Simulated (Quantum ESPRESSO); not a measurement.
# KCl: band edges, effective masses and transport

Wanted: the gap, valleys, effective masses and constant-relaxation-time transport of KCl.

Calculated with Quantum ESPRESSO 7.5; DFT LDA, scalar-relativistic, plane waves, PseudoDojo stringent norm-conserving pseudopotentials.

### Step 1. The structure

The structure is cubic, space group Pm-3m (No. 221). Conventional cell: a = 3.839 Å, b = 3.839 Å, c = 3.839 Å, α = 90.00°, β = 90.00°, γ = 90.00°. K has 8 Cl at 3.32 Å nearest. Nearest to Cl lie 8 K at 3.32 Å. Farther neighbours and most contacts between anions are not listed.

### Step 2. A first look on a coarse mesh

A cheap first run: it tells metal from semiconductor and sets the mesh and the occupations of what follows.

The input, probe.in:

```
&control
   calculation = 'scf'
   prefix = 'x'
   outdir = './tmp'
   pseudo_dir = './pseudo'
   tprnfor = .true.
   tstress = .true.
   verbosity = 'high'
/
&system
   ibrav = 0
   nat = 2
   ntyp = 2
   ecutwfc = 72.0
   occupations = 'smearing'
   smearing = 'gaussian'
   degauss = 0.01
/
&electrons
   conv_thr = 1.0d-07
   mixing_beta = 0.7
   electron_maxstep = 100
/
ATOMIC_SPECIES
 K      39.0983  K.upf
 Cl     35.4500  Cl.upf
CELL_PARAMETERS angstrom
     3.839196000    0.000000000    0.000000000
     0.000000000    3.839196000    0.000000000
     0.000000000    0.000000000    3.839196000
ATOMIC_POSITIONS crystal
 K      0.000000000   0.000000000   0.000000000
 Cl     0.500000000   0.500000000   0.500000000
K_POINTS automatic
 6 6 6 0 0 0
```

The run is started by

```
$ OMP_NUM_THREADS=1 mpirun -n 4 pw.x -nk 4 -in probe.in > probe.out
```

Output:

```text
Program PWSCF v.7.5

     This program is part of the open-source Quantum ESPRESSO suite
     for quantum simulation of materials; please cite
         "P. Giannozzi et al., J. Phys.:Condens. Matter 21 395502 (2009);
         "P. Giannozzi et al., J. Phys.:Condens. Matter 29 465901 (2017);
         "P. Giannozzi et al., J. Chem. Phys. 152 154105 (2020);
     in publications or presentations arising from this work. More details at

     Message from routine setup:
     using ibrav=0 with symmetry is DISCOURAGED, use correct ibrav instead

     G-vector sticks info
     --------------------
     sticks:   dense  smooth     PW     G-vecs:    dense   smooth      PW
     Sum        1201    1201    357                31439    31439    5041

     Using Slab Decomposition

     bravais-lattice index     =            0
     lattice parameter (alat)  =       7.2550  a.u.
     unit-cell volume          =     381.8717 (a.u.)^3
     number of atoms/cell      =            2
     number of atomic types    =            2
     number of electrons       =        16.00
     number of Kohn-Sham states=           12
     kinetic-energy cutoff     =      72.0000  Ry
     charge density cutoff     =     288.0000  Ry
     scf convergence threshold =      1.0E-07
     mixing beta               =       0.7000
     number of iterations used =            8  plain     mixing
     Exchange-correlation= SLA  PW   NOGX NOGC
                           (   1   4   0   0   0   0   0)

     celldm(1)=   7.255029  celldm(2)=   0.000000  celldm(3)=   0.000000
     celldm(4)=   0.000000  celldm(5)=   0.000000  celldm(6)=   0.000000

     crystal axes: (cart. coord. in units of alat)
               a(1) = (   1.000000   0.000000   0.000000 )
               a(2) = (   0.000000   1.000000   0.000000 )
               a(3) = (   0.000000   0.000000   1.000000 )

     reciprocal axes: (cart. coord. in units 2 pi/alat)
               b(1) = (  1.000000  0.000000  0.000000 )
               b(2) = (  0.000000  1.000000  0.000000 )
               b(3) = (  0.000000  0.000000  1.000000 )

     PseudoPot. # 1 for K  read from file:
     ./pseudo/K.upf
     Pseudo is Norm-conserving + core correction, Zval =  9.0
     Using radial grid of 2170 points,  6 beta functions with:
                l(1) =   0
                l(2) =   0
                l(3) =   1
                l(4) =   1
                l(5) =   2
                l(6) =   2

     PseudoPot. # 2 for Cl read from file:
     ./pseudo/Cl.upf
     Pseudo is Norm-conserving + core correction, Zval =  7.0
     Using radial grid of 1016 points,  6 beta functions with:
                l(1) =   0
                l(2) =   0
                l(3) =   1
                l(4) =   1
                l(5) =   2
                l(6) =   2

     atomic species   valence    mass     pseudopotential
     K                 9.00    39.09830     K ( 1.00)
     Cl                7.00    35.45000     Cl( 1.00)

     48 Sym. Ops., with inversion, found

                                    s                        frac. trans.

      isym =  1     identity

 cryst.   s( 1) = (     1          0          0      )
                  (     0          1          0      )
                  (     0          0          1      )

 cart.    s( 1) = (  1.0000000  0.0000000  0.0000000 )
                  (  0.0000000  1.0000000  0.0000000 )
                  (  0.0000000  0.0000000  1.0000000 )

      isym =  2     180 deg rotation - cart. axis [0,0,1]

 cryst.   s( 2) = (    -1          0          0      )
                  (     0         -1          0      )
                  (     0          0          1      )

 cart.    s( 2) = ( -1.0000000  0.0000000  0.0000000 )
                  (  0.0000000 -1.0000000  0.0000000 )
                  (  0.0000000  0.0000000  1.0000000 )

      isym =  3     180 deg rotation - cart. axis [0,1,0]

 cryst.   s( 3) = (    -1          0          0      )
                  (     0          1          0      )
                  (     0          0         -1      )

 cart.    s( 3) = ( -1.0000000  0.0000000  0.0000000 )
                  (  0.0000000  1.0000000  0.0000000 )
                  (  0.0000000  0.0000000 -1.0000000 )

      isym =  4     180 deg rotation - cart. axis [1,0,0]

 cryst.   s( 4) = (     1          0          0      )
                  (     0         -1          0      )
                  (     0          0         -1      )

 cart.    s( 4) = (  1.0000000  0.0000000  0.0000000 )
                  (  0.0000000 -1.0000000  0.0000000 )
                  (  0.0000000  0.0000000 -1.0000000 )

      isym =  5     180 deg rotation - cart. axis [1,1,0]

 cryst.   s( 5) = (     0          1          0      )
[...]
cart.    s( 5) = (  0.0000000  1.0000000  0.0000000 )
[...]
isym =  6     180 deg rotation - cart. axis [1,-1,0]

 cryst.   s( 6) = (     0         -1          0      )
[...]
cart.    s( 6) = (  0.0000000 -1.0000000  0.0000000 )
[...]
isym =  7      90 deg rotation - cart. axis [0,0,-1]

 cryst.   s( 7) = (     0         -1          0      )
[...]
cart.    s( 7) = (  0.0000000  1.0000000  0.0000000 )
[...]
isym =  8      90 deg rotation - cart. axis [0,0,1]

 cryst.   s( 8) = (     0          1          0      )
[...]
cart.    s( 8) = (  0.0000000 -1.0000000  0.0000000 )
[...]
isym =  9     180 deg rotation - cart. axis [1,0,1]

 cryst.   s( 9) = (     0          0          1      )
[...]
cart.    s( 9) = (  0.0000000  0.0000000  1.0000000 )
[...]
isym = 10     180 deg rotation - cart. axis [-1,0,1]

 cryst.   s(10) = (     0          0         -1      )
[...]
cart.    s(10) = (  0.0000000  0.0000000 -1.0000000 )
[...]
isym = 11      90 deg rotation - cart. axis [0,1,0]

 cryst.   s(11) = (     0          0         -1      )
[...]
cart.    s(11) = (  0.0000000  0.0000000  1.0000000 )
[...]
isym = 12      90 deg rotation - cart. axis [0,-1,0]

 cryst.   s(12) = (     0          0          1      )
[...]
cart.    s(12) = (  0.0000000  0.0000000 -1.0000000 )
[...]
isym = 13     180 deg rotation - cart. axis [0,1,1]

 cryst.   s(13) = (    -1          0          0      )
[...]
cart.    s(13) = ( -1.0000000  0.0000000  0.0000000 )
[...]
-25.7783 -10.6509  -9.4461  -9.3441  -9.2768   0.5181   1.3814   1.7469
     8.4205   9.1036   9.9821  11.6460

     occupation numbers
     1.0000   1.0000   1.0000   1.0000   1.0000   1.0000   1.0000   1.0000
     0.0000   0.0000   0.0000   0.0000

          k = 0.0000 0.1667-0.5000 (  3966 PWs)   bands (ev):

   -25.7732 -10.6696  -9.4124  -9.3363  -9.3022   0.2232   1.4133   1.7577
     9.1101   9.3018  10.1474  11.5759

     occupation numbers
     1.0000   1.0000   1.0000   1.0000   1.0000   1.0000   1.0000   1.0000
     0.0000   0.0000   0.0000   0.0000

          k = 0.0000 0.3333 0.3333 (  3922 PWs)   bands (ev):

   -25.7685 -10.5238  -9.5550  -9.3714  -9.3305   0.6728   0.8950   1.8274
     8.3532   9.0729  10.9622  11.0786

     occupation numbers
     1.0000   1.0000   1.0000   1.0000   1.0000   1.0000   1.0000   1.0000
     0.0000   0.0000   0.0000   0.0000

          k = 0.0000 0.3333-0.5000 (  3936 PWs)   bands (ev):

[...]
occupation numbers
[...]
k = 0.0000-0.5000-0.5000 (  3932 PWs)   bands (ev):

[...]
occupation numbers
[...]
k = 0.1667 0.1667 0.1667 (  3929 PWs)   bands (ev):

[...]
occupation numbers
[...]
k = 0.1667 0.1667 0.3333 (  3943 PWs)   bands (ev):

[...]
occupation numbers
[...]
k = 0.1667 0.1667-0.5000 (  3938 PWs)   bands (ev):

[...]
occupation numbers
[...]
k = 0.1667 0.3333 0.3333 (  3942 PWs)   bands (ev):

[...]
occupation numbers
[...]
k = 0.1667 0.3333-0.5000 (  3932 PWs)   bands (ev):

[...]
occupation numbers
[...]
k = 0.1667-0.5000-0.5000 (  3948 PWs)   bands (ev):

[...]
occupation numbers
[...]
k = 0.3333 0.3333 0.3333 (  3944 PWs)   bands (ev):

   -25.7545 -10.3442  -9.5167  -9.5167  -9.4469   0.8332   0.8332   0.8778
     9.5725  10.1325  10.1326  10.5644

     occupation numbers
     1.0000   1.0000   1.0000   1.0000   1.0000   1.0000   1.0000   1.0000
     0.0000   0.0000   0.0000   0.0000

          k = 0.3333 0.3333-0.5000 (  3934 PWs)   bands (ev):

   -25.7498 -10.2756  -9.5396  -9.5175  -9.5039   0.5808   0.8114   0.9253
     9.4052   9.9935  10.2647  11.2354

     occupation numbers
     1.0000   1.0000   1.0000   1.0000   1.0000   1.0000   1.0000   1.0000
     0.0000   0.0000   0.0000   0.0000

          k = 0.3333-0.5000-0.5000 (  3960 PWs)   bands (ev):

   -25.7452 -10.2022  -9.5711  -9.5711  -9.4981   0.5943   0.5943   0.8522
     9.4336  10.3510  10.3510  10.9300

     occupation numbers
     1.0000   1.0000   1.0000   1.0000   1.0000   1.0000   1.0000   1.0000
     0.0000   0.0000   0.0000   0.0000

          k =-0.5000-0.5000-0.5000 (  3912 PWs)   bands (ev):

   -25.7406 -10.1654  -9.5566  -9.5566  -9.5566   0.5606   0.5606   0.5606
    10.3320  10.3320  10.3320  11.5671

     occupation numbers
     1.0000   1.0000   1.0000   1.0000   1.0000   1.0000   1.0000   1.0000
     0.0000   0.0000   0.0000   0.0000

     the Fermi energy is     3.8493 ev

!    total energy              =     -92.92149975 Ry
     estimated scf accuracy    <       0.00000006 Ry
     smearing contrib. (-TS)   =      -0.00000000 Ry
     internal energy E=F+TS    =     -92.92149975 Ry

     The total energy is F=E-TS. E is the sum of the following terms:
     one-electron contribution =     -24.19691648 Ry
     hartree contribution      =      17.43685028 Ry
     xc contribution           =     -21.39358687 Ry
     ewald contribution        =     -64.76784668 Ry

     convergence has been achieved in   6 iterations

     Forces acting on atoms (cartesian axes, Ry/au):

     atom    1 type  1   force =     0.00000000    0.00000000    0.00000000
     atom    2 type  2   force =     0.00000000    0.00000000    0.00000000
     The non-local contrib.  to forces
     atom    1 type  1   force =     0.00000000    0.00000000    0.00000000
     atom    2 type  2   force =     0.00000000    0.00000000    0.00000000
     The ionic contribution  to forces
     atom    1 type  1   force =    -0.00000000   -0.00000000   -0.00000000
     atom    2 type  2   force =     0.00000000    0.00000000    0.00000000
     The local contribution  to forces
     atom    1 type  1   force =    -0.00000000    0.00000000    0.00000000
     atom    2 type  2   force =     0.00000000    0.00000000    0.00000000
     The core correction contribution to forces
     atom    1 type  1   force =    -0.00000000   -0.00000000    0.00000000
     atom    2 type  2   force =    -0.00000000   -0.00000000   -0.00000000
     The Hubbard contrib.    to forces
     atom    1 type  1   force =     0.00000000    0.00000000    0.00000000
     atom    2 type  2   force =     0.00000000    0.00000000    0.00000000
     The SCF correction term to forces
     atom    1 type  1   force =     0.00000000   -0.00000000   -0.00000000
     atom    2 type  2   force =    -0.00000000    0.00000000    0.00000000

     Total force =     0.000000     Total SCF correction =     0.000000

     Computing stress (Cartesian axis) and pressure

          total   stress  (Ry/bohr**3)                   (kbar)     P=      -31.66
  -0.00021525   0.00000000   0.00000000          -31.66        0.00        0.00
   0.00000000  -0.00021525   0.00000000            0.00      -31.66        0.00
   0.00000000   0.00000000  -0.00021525            0.00        0.00      -31.66

     kinetic stress (kbar)   8120.21      0.00      0.00
                                0.00   8120.21      0.00
                                0.00      0.00   8120.21

     local   stress (kbar)  -6415.52     -0.00     -0.00
                               -0.00  -6415.52     -0.00
                               -0.00     -0.00  -6415.52

     nonloc. stress (kbar)   6526.22      0.00      0.00
                                0.00   6526.22      0.00
                                0.00      0.00   6526.22

     hartree stress (kbar)   2239.01      0.00      0.00
                                0.00   2239.01     -0.00
                                0.00     -0.00   2239.01

     exc-cor stress (kbar)    660.34      0.00      0.00
                                0.00    660.34      0.00
                                0.00      0.00    660.34

     corecor stress (kbar)  -2845.29     -0.00     -0.00
                               -0.00  -2845.29     -0.00
                               -0.00     -0.00  -2845.29

     ewald   stress (kbar)  -8316.65     -0.00     -0.00
                               -0.00  -8316.65     -0.00
                               -0.00     -0.00  -8316.65

     hubbard stress (kbar)      0.00      0.00      0.00
                                0.00      0.00      0.00
                                0.00      0.00      0.00

     DFT-D   stress (kbar)      0.00      0.00      0.00
[...]
XDM     stress (kbar)      0.00      0.00      0.00
[...]
dft-nl  stress (kbar)      0.00      0.00      0.00
                                0.00      0.00      0.00
                                0.00      0.00      0.00

     TS-vdW  stress (kbar)      0.00      0.00      0.00
                                0.00      0.00      0.00
                                0.00      0.00      0.00

     MDB     stress (kbar)      0.00      0.00      0.00
                                0.00      0.00      0.00
                                0.00      0.00      0.00

     3D-RISM stress (kbar)      0.00      0.00      0.00
                                0.00      0.00      0.00
                                0.00      0.00      0.00

     Writing all to output data dir ./tmp/x.save/ :
     XML data file, charge density, pseudopotentials, collected wavefunctions

   JOB DONE.
```

It took 2.9 s on 4 MPI ranks of Arm Neoverse V2, shared host; peak memory 0.09 GiB; 11 s of CPU time.

This step gave:

- free energy: -1264.2614 eV
- energy per atom: -632.1307 eV
- volume per atom: 28.29 Å³
- pressure: -3.166 GPa
- gap on the ground-state mesh: 4.364 eV

The cell starts stretched (-3.2 GPa), and the mesh shows a gap of 4.36 eV.

(Continued in part 2 of 6.)

[Launcher and loader lines and one remark on files are left out of these logs.]

[Logs are printed without paths, hosts, clocks, repeated set-up lines and the standing remarks that a program may print on its own settings, such as how far it seeks lower states.]

[Hosts, paths, dates, database ids (printed as entryN), source tags and the programs' standing remarks are cut or masked in the printed files.]
